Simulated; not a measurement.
**ZnSb (Pbca): a many-body input that goes wrong, and its mend**

What is wrong with this input for ZnSb (Pbca)?

Method: G0W0 on r2SCAN, plane waves, PAW.

## (1) Set-up

The structure is orthorhombic, space group Pbca (No. 61). Conventional cell: a = 6.218 Å, b = 7.741 Å, c = 8.115 Å, α = 90.00°, β = 90.00°, γ = 90.00°. Nearest to Zn lie 4 Sb at 2.64 to 2.94 Å and 1 Zn at 2.82 Å. Sb has 4 Zn at 2.64 to 2.94 Å and 1 Sb at 2.81 Å nearest. Farther neighbours are not listed.

The cell and positions come from the Crystallography Open Database and are kept as given unless a step says otherwise. Spin-orbit coupling is left out unless a step names it. The default PAW set here is soft_2. Its files were made with PBE.

## (2) First try

File input.yaml:

```yaml
crystal:
  lattice:
    - [6.218, 0.0, 0.0]
    - [0.0, 7.741, 0.0]
    - [0.0, 0.0, 8.115]
  atoms:
    - { symbol: Zn, position: [0.4539, 0.1115, 0.8673] }
    - { symbol: Zn, position: [0.0461, 0.8885, 0.3673] }
    - { symbol: Zn, position: [0.9539, 0.3885, 0.1327] }
    - { symbol: Zn, position: [0.5461, 0.6115, 0.6327] }
    - { symbol: Zn, position: [0.5461, 0.8885, 0.1327] }
    - { symbol: Zn, position: [0.9539, 0.1115, 0.6327] }
    - { symbol: Zn, position: [0.0461, 0.6115, 0.8673] }
    - { symbol: Zn, position: [0.4539, 0.3885, 0.3673] }
    - { symbol: Sb, position: [0.142, 0.0841, 0.1083] }
    - { symbol: Sb, position: [0.358, 0.9159, 0.6083] }
    - { symbol: Sb, position: [0.642, 0.4159, 0.8917] }
    - { symbol: Sb, position: [0.858, 0.5841, 0.3917] }
    - { symbol: Sb, position: [0.858, 0.9159, 0.8917] }
    - { symbol: Sb, position: [0.642, 0.0841, 0.3917] }
    - { symbol: Sb, position: [0.358, 0.5841, 0.1083] }
    - { symbol: Sb, position: [0.142, 0.4159, 0.6083] }
kpoints:
  mp_grid: { grid: [2, 2, 2] }
hamiltonian:
  xc: r2scan
scf:
  occupations: { method: fixed }
gw:
  n_empty_bands: 634
  ecut_chi: 10
  qp_bands: [v4, c4]
  qp_kpoints: band_edges
  screening: { model: contour_deformation }
```

On the command line:

```sh
> dft run input.yaml --threads 24 --pin off --max-ram 82944MiB --backend cuda --events-out ev --progress --plain --runs-dir out --devices 1 --max-vram 78GiB
```

Numbers of over 12 decimals in the logs are rounded to 6 here.

Log:

```text
GPUs: using 1 of 1 available (devices: 1).
Engine: dft, aarch64-unknown-linux-gnu
Pseudopotentials: kind: paw
Pseudopotential: Zn, paw, valence charge 12, recommended cutoff 500 eV (meta_gga), Zn.paw
Pseudopotential: Sb, paw, valence charge 15, recommended cutoff 500 eV (meta_gga), Sb.paw
Functional definition: r2SCAN
  parameter k0 = 0.174
  parameter k1 = 0.065
  parameter a1 = 4.9479
  exchange = r2scan_x(k0 = k0, k1 = k1, a1 = a1)
  correlation = r2scan_c
[...]
Crystal: 16 atoms, lattice volume = 390.604 Å³
Basis set: ecut = 500 eV, 9939 PW (Γ), exchange–correlation on 192×240×240 points (64 copies of the dense FFT grid, shifted against one another)
Bands: 130, of which v1, the nominal top of the filled ones, is band 108 counted from 1 (107 counted from 0)
Symmetry: 8 space group operations
Space group: Pbca (ITA 61), of the structure as read, at distance tolerance 7.3e-5 Å
k-points: 8
Non-local potential: Zn, projectors of the file, l = 0: 2, l = 1: 2, l = 2: 3, l = 3: 1
Non-local potential: Sb, projectors of the file, l = 0: 2, l = 1: 2, l = 2: 2, l = 3: 2
PAW form: soft (Blöchl's): semilocal exchange-correlation on the pseudo side does not see the compensation charge
PAW frozen core: Zn, regenerated for the run's functional (the file was generated under x = pbe(κ = 0.804, μ = 0.219515), c = pbe(β = 0.066725))
PAW frozen core: Sb, regenerated for the run's functional (the file was generated under x = pbe(κ = 0.804, μ = 0.219515), c = pbe(β = 0.066725))
PAW one-centre angular grid: Zn, 590 points (default); XC on 261 of its mesh's 2673 points in the sphere
PAW one-centre angular grid: Sb, 590 points (default); XC on 160 Gauss nodes
Initial density: superposition of atomic densities (neutral atoms: chi_scale 0, normalization atom), corrected by the library's trained network
Initial wavefunctions: pseudopotential atomic-orbital guess
[...]
Functional: x = r2scan, c = r2scan; τ floored in thin density (d = 2e-4 eV/Å³)
SCF iter   1: F=—  HF=-78598.711226 eV  |F-HF|=—  |Δ(HF+E_count)|=         —  Δρ=1.41e-2  dr2=3.90e-1  dr2_τ=2.14e-2  ethr=1.77e-3  ⟨swp⟩=5.0  Hψ=3576  notcnv=0  defer=149
preconditioner: auto → Resta (q_TF=auto, 2.472 Å⁻¹)  ε∞=5.6  [insulator: Δε(μ)=0.603 eV  Ē_g=10.234 eV  n_scr=100 (ndim 8)  ℏωp=21.9 eV  f_vac=0.007  ε∞_Penn≈5.6]
SCF iter   2: F=—  HF=-78598.722298 eV  |F-HF|=—  |Δ(HF+E_count)|=   1.11e-2  Δρ=2.52e-3  dr2=1.90e-2  dr2_τ=1.61e-3  ethr=1.80e-4  ⟨swp⟩=2.1  Hψ=1746  notcnv=0  defer=150
SCF iter   3: F=—  HF=-78598.711572 eV  |F-HF|=—  |Δ(HF+E_count)|=   1.07e-2  Δρ=3.04e-3  dr2=2.18e-2  dr2_τ=1.40e-4  ethr=8.79e-6  ⟨swp⟩=2.1  Hψ=1466  notcnv=0  defer=152
SCF iter   4: F=—  HF=-78598.710601 eV  |F-HF|=—  |Δ(HF+E_count)|=   9.70e-4  Δρ=8.89e-4  dr2=2.39e-3  dr2_τ=3.84e-5  ethr=8.79e-6  ⟨swp⟩=2.0  Hψ=1396  notcnv=0  defer=152
SCF iter   5: F=—  HF=-78598.710967 eV  |F-HF|=—  |Δ(HF+E_count)|=   3.65e-4  Δρ=1.98e-4  dr2=1.67e-4  dr2_τ=1.46e-6  ethr=1.11e-6  ⟨swp⟩=2.0  Hψ=1475  notcnv=0  defer=152
SCF iter   6: F=—  HF=-78598.711009 eV  |F-HF|=—  |Δ(HF+E_count)|=   4.19e-5  Δρ=6.17e-5  dr2=1.47e-5  dr2_τ=8.56e-8  ethr=7.72e-8  ⟨swp⟩=2.0  Hψ=1451  notcnv=0  defer=134
SCF iter   7: F=—  HF=-78598.711015 eV  |F-HF|=—  |Δ(HF+E_count)|=   5.97e-6  Δρ=1.16e-5  dr2=5.27e-7  dr2_τ=5.60e-9  ethr=6.81e-9  ⟨swp⟩=2.0  Hψ=1451  notcnv=0  defer=133
SCF iter   8: F=-78598.711015 eV  HF=-78598.711015 eV  |F-HF|=4.11e-8  |Δ(HF+E_count)|=   2.92e-7  Δρ=4.13e-6  dr2=4.70e-8  dr2_τ=4.16e-10  ethr=4.63e-11  ⟨swp⟩=12.6  Hψ=5443  notcnv=0
SCF 1 converged in 8 iterations: F = -78598.711015 eV  dr2 = 4.70e-8
[...]
NSCF: frozen V_eff on 8 k-points
[...]
NSCF: frozen V_eff on 8 k-points
G₀W₀ screening: q 1/8
[...]
SCF converged after 8 iterations
[...]
0   112     11.0060   -10.2777    -3.0807   -14.3209  0.7961    11.9743    11.9685  root
     1   105      7.4924   -15.3959     1.9761   -13.8178  0.7858     7.8867     7.8904  root
     1   106      7.4924   -15.3959     1.9761   -13.8178  0.7858     7.8867     7.8904  root
     1   107      8.3473   -15.2695     1.7375   -13.9462  0.7969     8.7590     8.7616  root
     1   108      8.3473   -15.2695     1.7375   -13.9462  0.7969     8.7590     8.7616  root
     1   109      9.7205    -7.7627    -2.8683   -11.0012  0.8020    10.0938    10.0908  root
     1   110      9.7205    -7.7627    -2.8683   -11.0012  0.8020    10.0938    10.0908  root
     1   111      9.7837   -10.1724    -2.7591   -13.6766  0.8045    10.5547    10.5288  root
     1   112      9.7837   -10.1724    -2.7591   -13.6766  0.8045    10.5547    10.5288  root
     2   105      7.5120   -16.5334     2.0410   -14.8502  0.7863     7.8670     7.8698  root
     2   106      7.5120   -16.5334     2.0410   -14.8502  0.7863     7.8670     7.8698  root
     2   107      7.9408   -14.6965     1.8188   -13.3050  0.7927     8.3648     8.3681  root
     2   108      7.9408   -14.6965     1.8188   -13.3050  0.7927     8.3648     8.3681  root
     2   109      9.6257    -9.0484    -2.8482   -12.5426  0.8031    10.2852    10.2718  root
[...]
4   109      9.8030   -10.5738    -2.9457   -14.3085  0.8035    10.6367    10.5920  root ?
     4   110      9.8030   -10.5738    -2.9457   -14.3085  0.8035    10.6367    10.5920  root ?
[...]
7   108      7.9630   -15.4752     1.8945   -13.9955  0.7918     8.3746     8.3778  root
     7   109      9.9277    -9.2051    -2.8634   -12.7112  0.8005    10.5840    10.5703  root
     7   110      9.9277    -9.2051    -2.8634   -12.7112  0.8005    10.5840    10.5703  root
     7   111      9.9277    -9.2051    -2.8634   -12.7112  0.8005    10.5840    10.5703  root
     7   112      9.9277    -9.2051    -2.8634   -12.7112  0.8005    10.5840    10.5703  root
```

The job ended after 14 s (1 × NVIDIA GB200 (shared by 2 runs) with 24 threads of Arm Neoverse V2, shared host; peak memory 4.3 GiB).

**What went wrong?**

The run ended normally, though the input holds a fault or crude settings.

The fault: screening cutoff of 10 eV. Nearly all local fields and short-range correlation are left out.

It printed a gap of 0.63 eV, which is an artefact of the settings.

## (3) A better input

Now the one-shot GW correction: screening in the RPA, then the self-energy of the levels asked for.

Edit input.yaml of step 2 so:

```diff
@@ -29,4 +29,4 @@
 gw:
-  n_empty_bands: 634
-  ecut_chi: 10
+  n_empty_bands: 412
+  ecut_chi: 60
   qp_bands: [v4, c4]
```

Log:

```text
GPUs: using 1 of 1 available (devices: 1).
[...]
Crystal: 16 atoms, lattice volume = 390.604 Å³
Basis set: ecut = 500 eV, 9939 PW (Γ), exchange–correlation on 192×240×240 points (64 copies of the dense FFT grid, shifted against one another)
Bands: 130, of which v1, the nominal top of the filled ones, is band 108 counted from 1 (107 counted from 0)
[... 1 set-up line as in the run before ...]
[...]
k-points: 8
[...]
SCF iter   1: F=—  HF=-78598.711226 eV  |F-HF|=—  |Δ(HF+E_count)|=         —  Δρ=1.41e-2  dr2=3.90e-1  dr2_τ=2.14e-2  ethr=1.77e-3  ⟨swp⟩=5.0  Hψ=3576  notcnv=0  defer=149
[...]
SCF iter   8: F=-78598.711015 eV  HF=-78598.711015 eV  |F-HF|=4.11e-8  |Δ(HF+E_count)|=   2.92e-7  Δρ=4.13e-6  dr2=4.70e-8  dr2_τ=4.16e-10  ethr=4.63e-11  ⟨swp⟩=12.6  Hψ=5443  notcnv=0
SCF 1 converged in 8 iterations: F = -78598.711015 eV  dr2 = 4.70e-8
[...]
NSCF: frozen V_eff on 8 k-points
[...]
G₀W₀ screening: q 1/8
[...]
SCF converged after 8 iterations
[...]
0   112     11.0060   -10.2777    -3.6662   -14.3209  0.7662    11.3858    11.3831  root
     1   105      7.4924   -15.3959     1.5747   -13.8178  0.7539     7.4890     7.4890  root
     1   106      7.4924   -15.3959     1.5747   -13.8178  0.7539     7.4890     7.4890  root
     1   107      8.3473   -15.2695     1.3247   -13.9462  0.7650     8.3488     8.3488  root
     1   108      8.3473   -15.2695     1.3247   -13.9462  0.7650     8.3488     8.3488  root
     1   109      9.7205    -7.7627    -3.2241   -11.0012  0.7768     9.7349     9.7349  root
     1   110      9.7205    -7.7627    -3.2241   -11.0012  0.7768     9.7349     9.7349  root
     1   111      9.7837   -10.1724    -3.2352   -13.6766  0.7758    10.0541    10.0527  root
[...]
7   109      9.9277    -9.2051    -3.3087   -12.7112  0.7719    10.1259    10.1250  root
     7   110      9.9277    -9.2051    -3.3087   -12.7112  0.7719    10.1259    10.1250  root
     7   111      9.9277    -9.2051    -3.3087   -12.7112  0.7719    10.1259    10.1250  root
     7   112      9.9277    -9.2051    -3.3087   -12.7112  0.7719    10.1259    10.1250  root
```

Wall time 12 s (1 × NVIDIA GB200 (shared by 2 runs) with 24 threads); peak memory 3.7 GiB.

Numbers from this step:

```
bands summed                                 : 520
RPA ε∞ on this mesh (eigenvalues)            : 30.88, 33.61, 45.64
plane waves in the screening matrix          : 413
q-points in the mesh                         : 8
G0W0 gap on the mesh                         : 0.6870 eV
k of the valence top                         : -0.5, 0, 0
k of the conduction bottom                   : 0, 0, -0.5
starting gap on the mesh                     : 0.6316 eV
Z at the valence top                         : 0.7696
Z at the conduction bottom                   : 0.7768
least direct G0W0 gap on the computed points : 1.068 eV
```

The gap on the mesh goes from 0.63 eV to 0.69 eV, a correction of +0.06 eV, though a band edge has moved to another state.

## (4) What came out

```json
{
 "first try": "converged after 14 s",
 "better run": "G0W0 gap on the mesh 0.69 eV (2×2×2 mesh, 412 empty bands, screening to 60 eV)"
}
```

**Reading.** The second run differs in: empty bands and screening cutoff (eV). Bands and cutoff are finite, so the gap is not at the basis limit. The miss can reach some tenths of an eV and take either sign; the mesh is an error of its own. The 2×2×2 mesh is coarse for this cell (its supercell is 12 Å along the shortest edge). The RPA ε∞ on it, from the r2SCAN start, is 30.88, 33.61 and 45.64; such meshes misread the long-range screening, most where the gap is narrow. The RPA ε∞ on this mesh reaches over 25; with a narrow direct gap a coarse mesh can overstate it, and the correction is then too small. The many-body steps are scalar-relativistic: spin-orbit coupling is not in them.

[Paths, hosts, dates, memory and timing lines, banners, echoed tables and standing remarks are left out of the program output.]

[Logs are printed without paths, hosts, clocks, repeated set-up lines and the standing remarks that a program may print on its own settings, such as how far it seeks lower states.]

[Runs of the session that timed out or met a known fault of the program may be left out.]

[Cells called generated may have been cut or substituted from an entry of the Crystallography Open Database or the Materials Project.]

[Hosts, paths, dates, database ids (printed as entryN), source tags and the programs' standing remarks are cut or masked in the printed files.]
